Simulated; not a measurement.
# One crystal, many levels of theory: KNbO3 (P4mm)

What gap does each level of theory give for KNbO3 (P4mm), and in what time?

Main program and level: unnamed code; density functionals, hybrids and G0W0, plane waves, PAW.

### 1. The structure

The structure is tetragonal, space group P4mm (No. 99). The conventional cell has a = 3.996 Å, b = 3.996 Å, c = 4.063 Å, α = 90.00°, β = 90.00°, γ = 90.00°. K has 12 O at 2.79 to 2.91 Å nearest. Nearest to Nb lie 6 O at 1.85 to 2.21 Å. Nearest to O lie 2 Nb at 1.85 to 2.21 Å and 4 K at 2.83 Å. Nearest to O lie 2 Nb at 2.00 Å and 4 K at 2.79 to 2.91 Å. Farther neighbours and most contacts between anions are not listed.

Coordinates:

```cif
data_structure
_symmetry_space_group_name_H-M 'P 1'
_symmetry_Int_Tables_number 1
_cell_length_a 3.9960
_cell_length_b 3.9960
_cell_length_c 4.0630
_cell_angle_alpha 90.000
_cell_angle_beta 90.000
_cell_angle_gamma 90.000
_cell_volume 64.88
loop_
_atom_site_label
_atom_site_type_symbol
_atom_site_fract_x
_atom_site_fract_y
_atom_site_fract_z
_atom_site_occupancy
K1 K 0.00000 0.00000 0.01800 1
Nb2 Nb 0.50000 0.50000 0.50000 1
O3 O 0.50000 0.50000 0.04400 1
O4 O 0.50000 0.00000 0.54000 1
O5 O 0.00000 0.50000 0.54000 1
```

The cell and positions come from the Crystallography Open Database and are kept as given unless a step says otherwise. The default PAW set here is soft_2. Its files were made with PBE.

### 2. LDA on the 6×6×6 mesh

Levels along a band path and on the mesh show where this functional puts the band edges.

This step: DFT, LDA, plane waves, PAW.

Contents of input.yaml:

```yaml
crystal:
  lattice:
    - [3.996, 0.0, 0.0]
    - [0.0, 3.996, 0.0]
    - [0.0, 0.0, 4.063]
  atoms:
    - { symbol: K, position: [0.0, 0.0, 0.018] }
    - { symbol: Nb, position: [0.5, 0.5, 0.5] }
    - { symbol: O, position: [0.5, 0.5, 0.044] }
    - { symbol: O, position: [0.5, 0.0, 0.54] }
    - { symbol: O, position: [0.0, 0.5, 0.54] }
kpoints:
  mp_grid: { grid: [6, 6, 6] }
  band_path:
    path:
      - [[0.0, 0.0, 0.0], [0.0, 0.5, 0.0], [0.5, 0.5, 0.0], [0.0, 0.0, 0.0], [0.0, 0.0, 0.5], [0.0, 0.5, 0.5], [0.5, 0.5, 0.5], [0.0, 0.0, 0.5]]
      - [[0.0, 0.5, 0.0], [0.0, 0.5, 0.5]]
      - [[0.5, 0.5, 0.0], [0.5, 0.5, 0.5]]
    npoints: 10
hamiltonian:
  xc: lda
scf:
  occupations: { method: fermi_dirac, width: 0.02 }
  n_extra_bands: 5
output:
  eigenvalues: true
  write_density: true
  write_potential: true
  elf: true
  volumetric_format: npy
```

Run with:

```
$ dft run input.yaml --threads 2 --pin off --max-ram 92160MiB --backend cuda --events-out ev --progress --plain --runs-dir out --devices 1 --max-vram 13GiB  # rebuilt from the run's record
```

Numbers of over 12 decimals in the logs are rounded to 6 here.

What it wrote:

```text
scf.n_extra_bands = 5 over 20 filled bands (N_el = 40.0): the run solves 25 bands
GPUs: using 1 of 1 available (devices: 1).
Engine: dft, x86_64-unknown-linux-gnu
Pseudopotentials: kind: paw
Pseudopotential: K, paw, valence charge 9, recommended cutoff 420 eV (normal), K.paw
Pseudopotential: Nb, paw, valence charge 13, recommended cutoff 420 eV (normal), Nb.paw
Pseudopotential: O, paw, valence charge 6, recommended cutoff 420 eV (normal), O.paw
Functional definition: SPW92
  exchange = slater_x
  correlation = pw_c
device memory: the entry about to start is reckoned to put 1.7 GiB on a device that reports 37.3 GiB free (of which the cap on the GPU budget leaves the run 13.0 GiB)
GPU FFT provider: cuFFT
GPU libraries: cuBLAS 13.8.2, cuFFT 12.4.0, cuSOLVER 12.3.4
Crystal: 5 atoms, lattice volume = 64.878 Å³
Basis set: ecut = 420 eV, 1277 PW (Γ)
Bands: 25, of which v1, the nominal top of the filled ones, is band 20 counted from 1 (19 counted from 0)
Symmetry: 8 space group operations
Space group: P4mm (ITA 99), of the structure as read, at distance tolerance 4.0e-5 Å
k-points: 40 of 216 (time reversal used)
Non-local potential: K, projectors of the file, l = 0: 3, l = 1: 2, l = 2: 2
Non-local potential: Nb, projectors of the file, l = 0: 3, l = 1: 2, l = 2: 2, l = 3: 1
Non-local potential: O, projectors of the file, l = 0: 2, l = 1: 2, l = 2: 1
PAW form: soft (Blöchl's): semilocal exchange-correlation on the pseudo side does not see the compensation charge
PAW frozen core: K, regenerated for the run's functional, and the local potential with it (the file was generated under x = pbe(κ = 0.804, μ = 0.219515), c = pbe(β = 0.066725))
PAW frozen core: Nb, regenerated for the run's functional, and the local potential with it (the file was generated under x = pbe(κ = 0.804, μ = 0.219515), c = pbe(β = 0.066725))
PAW frozen core: O, regenerated for the run's functional, and the local potential with it (the file was generated under x = pbe(κ = 0.804, μ = 0.219515), c = pbe(β = 0.066725))
PAW one-centre angular grid: K, 110 points (default); XC on 64 Gauss nodes
PAW one-centre angular grid: Nb, 590 points (default); XC on 64 Gauss nodes
PAW one-centre angular grid: O, 110 points (default); XC on 64 Gauss nodes
Initial density: superposition of atomic densities (neutral atoms: chi_scale 0, normalization atom), corrected by the library's trained network
Initial wavefunctions: pseudopotential atomic-orbital guess
GPU buffer pool allocated for 21870 grid points (all kernels)
GPU transforms: local potential and band sums: pruned to the plane-wave sphere, on 27×27×27
Functional: x = slater, c = lda
SCF iter   1: F=—  HF=-7610.282745 eV  |F-HF|=—  |Δ(HF+E_count)|=         —  Δρ=1.88e-2  dr2=2.09e-1  ethr=1.77e-3  ⟨swp⟩=6.7  Hψ=5066  notcnv=0
preconditioner: auto → Resta (q_TF=auto, 2.517 Å⁻¹)  ε∞=5.3  [insulator: Δε(μ)=1.238 eV  Ē_g=12.172 eV  σ=0.020 eV  W_gap=1.00  n_scr=18 (ndim 8)  ℏωp=25.3 eV  f_vac=0.016  D(μ)=0.00/eV (n_scr^D=0)  ε∞_Penn≈5.3]
SCF iter   2: F=—  HF=-7610.243927 eV  |F-HF|=—  |Δ(HF+E_count)|=   3.88e-2  Δρ=7.79e-3  dr2=3.06e-2  ethr=5.22e-4  ⟨swp⟩=2.0  Hψ=1853  notcnv=0  defer=39
SCF iter   3: F=—  HF=-7610.237728 eV  |F-HF|=—  |Δ(HF+E_count)|=   6.20e-3  Δρ=2.93e-3  dr2=3.88e-3  ethr=7.65e-5  ⟨swp⟩=2.0  Hψ=1554  notcnv=0  defer=40
SCF iter   4: F=—  HF=-7610.236594 eV  |F-HF|=—  |Δ(HF+E_count)|=   1.13e-3  Δρ=5.03e-4  dr2=1.52e-4  ethr=9.70e-6  ⟨swp⟩=2.7  Hψ=1783  notcnv=0  defer=40
SCF iter   5: F=—  HF=-7610.236525 eV  |F-HF|=—  |Δ(HF+E_count)|=   6.95e-5  Δρ=3.99e-4  dr2=8.69e-5  ethr=3.79e-7  ⟨swp⟩=2.0  Hψ=1549  notcnv=0  defer=40
SCF iter   6: F=—  HF=-7610.236663 eV  |F-HF|=—  |Δ(HF+E_count)|=   1.39e-4  Δρ=6.33e-5  dr2=2.82e-6  ethr=2.17e-7  ⟨swp⟩=2.0  Hψ=1421  notcnv=0  defer=40
SCF iter   7: F=—  HF=-7610.236664 eV  |F-HF|=—  |Δ(HF+E_count)|=   4.71e-8  Δρ=1.84e-5  dr2=2.43e-7  ethr=7.05e-9  ⟨swp⟩=2.5  Hψ=1469  notcnv=0  defer=40
SCF iter   8: F=-7610.236664 eV  HF=-7610.236664 eV  |F-HF|=7.86e-10  |Δ(HF+E_count)|=   2.05e-9  Δρ=3.76e-6  dr2=7.81e-9  ethr=2.50e-10  ⟨swp⟩=6.4  Hψ=2756  notcnv=0
SCF 1 converged in 8 iterations: F = -7610.236664 eV  dr2 = 7.81e-9
[...]
device memory: the entry about to start is reckoned to put 1.5 GiB on a device that reports 37.3 GiB free (of which the cap on the GPU budget leaves the run 13.0 GiB)
NSCF: frozen V_eff on 93 k-points, pencils in batches of 32, up to order 112
SCF converged after 8 iterations
Free energy (F): -7610.236664 eV
Harris-Foulkes:  -7610.236664 eV  (|F-HF|=7.86e-10)
Internal energy: -7610.236664 eV  (E = F + TS)
E sigma→0 (E₀):  -7610.236664 eV
Fermi energy:    8.704693 eV
--- Per-component energies (eV) ---
  E_band       = -238.331870
  E_kinetic    = 1169.775645
  E_local      = -2407.873134  (includes V_loc(G=0)·N_el)
  E_nonlocal   = 283.505749
  E_hartree    = 810.931177
  E_xc         = -525.410784
  E_vxc        = -656.459350  (∫ρ·V_xc dr)
  E_paw        = -4147.008073  (= ΣΔE_a)
  E_vpaw       = -249.150572  (= ΣTr[D̂ρ^β])
  E_aug_tail   = 0.007421  (compensation charges beyond the density's cutoff)
  E_ewald      = -2795.138623
  E_core_change = 0.973959  (= ΣΔE_core)
  E_smearing   = -0.000000  (= −TS)
  E_closure    = 0.000000  (closes the sum)
  Σ components = -7610.236664   (vs F -7610.236664, Δ=0.00e0)
--- Band table (eV; the first three rows and the last of 40) ---
  k-point 0: bands = [... 16 lower, 6.7528, 6.8824, 7.0821, 7.0821, 9.4513, 10.1150, 10.1150, 13.4759, ... 1 higher]
  k-point 1: bands = [... 16 lower, 6.4744, 6.6377, 7.1020, 7.1020, 9.4786, 10.6431, 10.6431, 13.4831, ... 1 higher]
  k-point 2: bands = [... 16 lower, 6.0175, 6.4202, 7.1010, 7.1010, 9.5346, 11.6530, 11.6530, 13.4946, ... 1 higher]
  k-point 39: bands = [... 16 lower, 4.0003, 7.7347, 7.7347, 7.9448, 13.1721, 13.1721, 13.1842, 16.3183, ... 1 higher]
```

Elapsed: 3.5 s, on 1 × NVIDIA H100 80GB HBM3 (shared by 6 runs) with 2 threads of AMD EPYC 7R13 (Zen 3), shared host; peak memory 0.93 GiB; 4.9 s of CPU time.

Reading the cycles: dr2 is the Hartree energy of the density residual (eV), the measure of convergence; HF is the Harris–Foulkes estimate of the energy, which meets the free energy F at convergence.

This step gave:

```
filled bands         : 20
gap                  : 1.506 eV
valence top at       : A
conduction bottom at : Γ
least direct gap     : 2.368 eV
```

Over mesh and path the gap is 1.506 eV, from k = (0.500, 0.500, 0.500) to k = Γ. The least direct gap found is 2.368 eV, at k = (0.000, 0.000, 0.050).

### 3. LDA+SOC on the 6×6×6 mesh

This run has two-component orbitals with spin-orbit coupling.

This step: DFT, LDA with spin-orbit coupling, plane waves, PAW.

input.yaml, the sections that differ from step 2:

```yaml
kpoints:
  mp_grid: { grid: [6, 6, 6] }
  band_path:
    path:
      - [0.0, 0.0, 0.0]
      - [0.0, 0.5, 0.0]
      - [0.5, 0.5, 0.0]
      - [0.0, 0.0, 0.5]
      - [0.0, 0.5, 0.5]
      - [0.5, 0.5, 0.5]
      - [0.0, 0.0, 0.05]
    npoints: 1
scf:
  occupations: { method: fixed }
  n_extra_bands: 10
magnetization:
  noncollinear: true
  spin_orbit: true
output:
  eigenvalues: true
# crystal, hamiltonian: as in step 2
```

What it wrote:

```text
[...]
GPUs: using 1 of 1 available (devices: 1).
[...]
non-collinear run that drives no moment, with spin-orbit: no starting moment large enough to seed its density (crystal.atoms[].spin), no starting occupations that ask for one, no magnetisation constraint and no magnetic field, so the semilocal B_xc is pinned to zero
[...]
GPU FFT provider: cuFFT
GPU libraries: cuBLAS 13.8.2, cuFFT 12.4.0, cuSOLVER 12.3.4
Crystal: 5 atoms, lattice volume = 64.878 Å³
Basis set: ecut = 420 eV, 1277 PW (Γ)
Bands: 50, of which v1, the nominal top of the filled ones, is band 40 counted from 1 (39 counted from 0)
Symmetry: 8 space group operations + 8 with time reversal
[...]
k-points: 40 of 216 (time reversal used)
Projection manifold: j_resolved (fully-relativistic pseudo-atomic orbitals)
[...]
GPU buffer pool allocated for 21870 grid points (all kernels)
[...]
Absolute magnetization: 0.0000 μB (∫|m|)
  site 0: m = (+0.0000, +0.0000, +0.0000) μB, |m| = 0.0000 μB  (R = 1.15 Å)
  site 1: m = (+0.0000, +0.0000, +0.0000) μB, |m| = 0.0000 μB  (R = 0.76 Å)
  site 2: m = (+0.0000, +0.0000, +0.0000) μB, |m| = 0.0000 μB  (R = 0.76 Å)
  site 3: m = (+0.0000, +0.0000, +0.0000) μB, |m| = 0.0000 μB  (R = 0.83 Å)
  site 4: m = (+0.0000, +0.0000, +0.0000) μB, |m| = 0.0000 μB  (R = 0.83 Å)
Free energy (F): -7611.228309 eV
[...]
Internal energy: -7611.228309 eV  (E = F + TS)
E sigma→0 (E₀):  -7611.228309 eV
Fermi energy:    7.945386 eV
[...]
--- Band table (eV; the first three rows and the last of 40) ---
  k-point 0: bands = [... 36 lower, 7.0640, 7.0640, 7.1041, 7.1041, 9.4493, 9.4493, 10.0788, 10.0788, ... 6 higher]
  k-point 1: bands = [... 36 lower, 7.0767, 7.0767, 7.1291, 7.1291, 9.4780, 9.4780, 10.6074, 10.6074, ... 6 higher]
  k-point 2: bands = [... 36 lower, 7.0689, 7.0689, 7.1346, 7.1346, 9.5348, 9.5348, 11.6156, 11.6156, ... 6 higher]
  k-point 39: bands = [... 36 lower, 7.7410, 7.7410, 7.9454, 7.9454, 13.1315, 13.1315, 13.1399, 13.1399, ... 6 higher]
[key lines of the parts left out:]
SCF converged after 10 iterations
Magnetization: |M| = 0.0000 μB,  M = (+0.0000, +0.0000, +0.0000) μB
```

It took 7.4 s on 1 × NVIDIA H100 80GB HBM3 (shared by 6 runs) with 2 threads; peak memory 0.94 GiB.

Numbers from this step:

| Item | Value |
| --- | --- |
| gap | 1.504 eV |
| valence top at | A |
| conduction bottom at | Γ |
| least direct gap | 2.344 eV |

Over mesh and listed points the gap is 1.504 eV, from k = (0.500, 0.500, 0.500) to k = Γ. The least direct gap found is 2.344 eV, at k = (0.000, 0.000, 0.050). LDA+SOC against LDA: 1.504 − 1.506 = −0.002 eV, with the same mesh, set of files (read in its fully relativistic form for the spin-orbit run) and cutoff, and both edges at the same k points. The spin-orbit run sees mesh and listed points alone, so its gap is an upper bound: the coupling can move an edge off these points, the more so as this crystal has no centre of inversion, and the change over the zone, its sign included where it is small, is not known.

### 4. r2SCAN on the 6×6×6 mesh

r2SCAN is a meta-GGA: it depends on the kinetic-energy density as well as on the density and its gradient.

This step: DFT, r2SCAN, plane waves, PAW.

input.yaml, as its differences from that of step 3:

```diff
@@ -24,10 +24,11 @@
 hamiltonian:
-  xc: lda
+  xc: r2scan
 scf:
   occupations: { method: fixed }
-  n_extra_bands: 10
-magnetization:
-  noncollinear: true
-  spin_orbit: true
+  n_extra_bands: 5
 output:
   eigenvalues: true
+  write_density: true
+  write_potential: true
+  elf: true
+  volumetric_format: npy
```

What it wrote:

```text
[...]
GPUs: using 1 of 1 available (devices: 1).
[...]
GPU FFT provider: cuFFT
GPU libraries: cuBLAS 13.8.2, cuFFT 12.4.0, cuSOLVER 12.3.4
Crystal: 5 atoms, lattice volume = 64.878 Å³
Basis set: ecut = 500 eV, 1671 PW (Γ), exchange–correlation on 120×120×120 points (64 copies of the dense FFT grid, shifted against one another)
[...]
--- Band table (eV; the first three rows and the last of 40) ---
  k-point 0: bands = [... 16 lower, 6.7467, 6.8473, 7.0878, 7.0878, 9.9327, 10.5719, 10.5719, 13.7803, ... 1 higher]
  k-point 1: bands = [... 16 lower, 6.4693, 6.6408, 7.1046, 7.1046, 9.9576, 11.0843, 11.0843, 13.7860, ... 1 higher]
  k-point 2: bands = [... 16 lower, 6.0514, 6.4405, 7.1029, 7.1029, 10.0084, 12.0747, 12.0747, 13.7957, ... 1 higher]
  k-point 39: bands = [... 16 lower, 4.0090, 7.7395, 7.7395, 7.9661, 13.5882, 13.5882, 13.6210, 17.2296, ... 1 higher]
[key lines of the parts left out:]
SCF converged after 8 iterations
Free energy (F): -7817.930600 eV
Fermi energy:    7.966080 eV
```

Run time: 2.4 s. Hardware: 1 × NVIDIA H100 80GB HBM3 (shared by 6 runs) with 2 threads; peak memory 0.99 GiB; 3.4 s of CPU time.

This step gave:

```
gap                  : 1.967 eV
valence top at       : A
conduction bottom at : Γ
least direct gap     : 2.844 eV
```

Over mesh and listed points the gap is 1.967 eV, from k = (0.500, 0.500, 0.500) to k = Γ. The least direct gap found is 2.844 eV, at k = (0.000, 0.000, 0.050). r2SCAN against LDA: 1.967 − 1.506 = +0.461 eV. The runs also differ in plane-wave cutoff (420 eV and 500 eV), so how much of this comes from the functional alone is not known.

### 5. HSE06 on the 4×4×4 mesh

HSE06 mixes in a quarter of exact exchange at short range.

This step: DFT, HSE06, plane waves, PAW.

input.yaml, as its differences from that of step 4:

```diff
@@ -12,3 +12,3 @@
 kpoints:
-  mp_grid: { grid: [6, 6, 6] }
+  mp_grid: { grid: [4, 4, 4] }
   band_path:
@@ -24,3 +24,3 @@
 hamiltonian:
-  xc: r2scan
+  xc: hse06
 scf:
@@ -30,5 +30 @@
   eigenvalues: true
-  write_density: true
-  write_potential: true
-  elf: true
-  volumetric_format: npy
```

What it wrote:

```text
[...]
GPUs: using 1 of 1 available (devices: 1).
[...]
davidson cushion auto → on  (no smearing: the cushion is to keep the highest requested band from converging to the state above it; pin scf.eigensolver.cushion to override)
[...]
GPU FFT provider: cuFFT
GPU libraries: cuBLAS 13.8.2, cuFFT 12.4.0, cuSOLVER 12.3.4
Crystal: 5 atoms, lattice volume = 64.878 Å³
Basis set: ecut = 420 eV, 1277 PW (Γ)
[...]
Fermi energy:    7.269411 eV
[...]
--- Band table (eV; the first three rows and the last of 18) ---
  k-point 0: bands = [... 16 lower, 5.9916, 6.0970, 6.3686, 6.3686, 10.1293, 10.7912, 10.7912, 14.1265, ... 1 higher]
  k-point 1: bands = [... 16 lower, 5.4292, 5.7762, 6.3815, 6.3815, 10.1840, 11.8888, 11.8888, 14.1382, ... 1 higher]
  k-point 2: bands = [... 16 lower, 5.0492, 5.5742, 6.3677, 6.3677, 10.2402, 12.9955, 12.9955, 14.1480, ... 1 higher]
  k-point 17: bands = [... 16 lower, 3.0533, 7.0339, 7.0339, 7.2694, 14.1267, 14.1267, 14.1807, 17.5714, ... 1 higher]
[key lines of the parts left out:]
Free energy (F): -7799.864987 eV
```

The job ended after 12 s (1 × NVIDIA H100 80GB HBM3 (shared by 6 runs) with 2 threads; peak memory 1.2 GiB; 16 s of CPU time).

This step gave:

```
gap                     : 2.860 eV
valence top at          : A
conduction bottom at    : Γ
least direct gap        : 3.761 eV
exact-exchange fraction : 0.25
```

Over mesh and listed points the gap is 2.860 eV, from k = (0.500, 0.500, 0.500) to k = Γ. The least direct gap found is 3.761 eV, at k = Γ. HSE06 against LDA: 2.860 − 1.506 = +1.354 eV. The runs also differ in mesh (6×6×6 and 4×4×4), so how much of this comes from the functional alone is not known.

### 6. PBE0 on the 4×4×4 mesh

PBE0 mixes in a quarter of exact exchange at all distances.

This step: DFT, PBE0, plane waves, PAW.

input.yaml, as its differences from that of step 5:

```diff
@@ -24,3 +24,3 @@
 hamiltonian:
-  xc: hse06
+  xc: pbe0
 scf:
```

What it wrote:

```text
[...]
GPUs: using 1 of 1 available (devices: 1).
[...]
GPU FFT provider: cuFFT
GPU libraries: cuBLAS 13.8.2, cuFFT 12.4.0, cuSOLVER 12.3.4
Crystal: 5 atoms, lattice volume = 64.878 Å³
Basis set: ecut = 420 eV, 1277 PW (Γ)
Bands: 25, of which v1, the nominal top of the filled ones, is band 20 counted from 1 (19 counted from 0)
Symmetry: 8 space group operations
[...]
k-points: 18 of 64 (time reversal used)
[...]
Fermi energy:    6.873047 eV
[...]
--- Band table (eV; the first three rows and the last of 18) ---
  k-point 0: bands = [... 16 lower, 5.6056, 5.7102, 5.9881, 5.9881, 10.4766, 11.1458, 11.1458, 14.4931, ... 1 higher]
  k-point 1: bands = [... 16 lower, 5.0264, 5.3794, 5.9997, 5.9997, 10.5322, 12.2607, 12.2607, 14.5050, ... 1 higher]
  k-point 2: bands = [... 16 lower, 4.6356, 5.1681, 5.9844, 5.9844, 10.5893, 13.3825, 13.3825, 14.5150, ... 1 higher]
  k-point 17: bands = [... 16 lower, 2.6337, 6.6372, 6.6372, 6.8730, 14.5201, 14.5201, 14.5763, 17.9423, ... 1 higher]
[key lines of the parts left out:]
Free energy (F): -7800.035342 eV
```

Run time: 12 s. Hardware: 1 × NVIDIA H100 80GB HBM3 (shared by 6 runs) with 2 threads; peak memory 1.2 GiB; 15 s of CPU time.

Numbers from this step:

| Quantity | Value |
| --- | --- |
| gap | 3.604 eV |
| valence top at | A |
| conduction bottom at | Γ |
| least direct gap | 4.488 eV |
| exact-exchange fraction | 0.25 |

Over mesh and listed points the gap is 3.604 eV, from k = (0.500, 0.500, 0.500) to k = Γ. The least direct gap found is 4.488 eV, at k = Γ. PBE0 against HSE06: 3.604 − 2.860 = +0.744 eV, with the same mesh, files and cutoff, and both edges at the same k points.

(Part 1 of 2 ends here.)

[Paths, hosts, dates, memory and timing lines, banners, echoed tables and standing remarks are left out of the program output.]

[Logs are printed without paths, hosts, clocks, repeated set-up lines and the standing remarks that a program may print on its own settings, such as how far it seeks lower states.]

[Runs of the session that timed out or met a known fault of the program may be left out.]

[Cells called generated may have been cut or substituted from an entry of the Crystallography Open Database or the Materials Project.]

[Hosts, paths, dates, database ids (printed as entryN), source tags and the programs' standing remarks are cut or masked in the printed files.]

[Where an RPA ε∞ is given, it is that of the G0W0 mesh and is not shown converged in it. Names of k-points follow the symmetry that the program found, which can be lower than the space group named. Band edges on a path are those of the sampled points; other points can move an edge, and change direct to indirect where valleys lie close.]

[Hybrid gaps are those of their k-mesh and are not shown converged in it.]
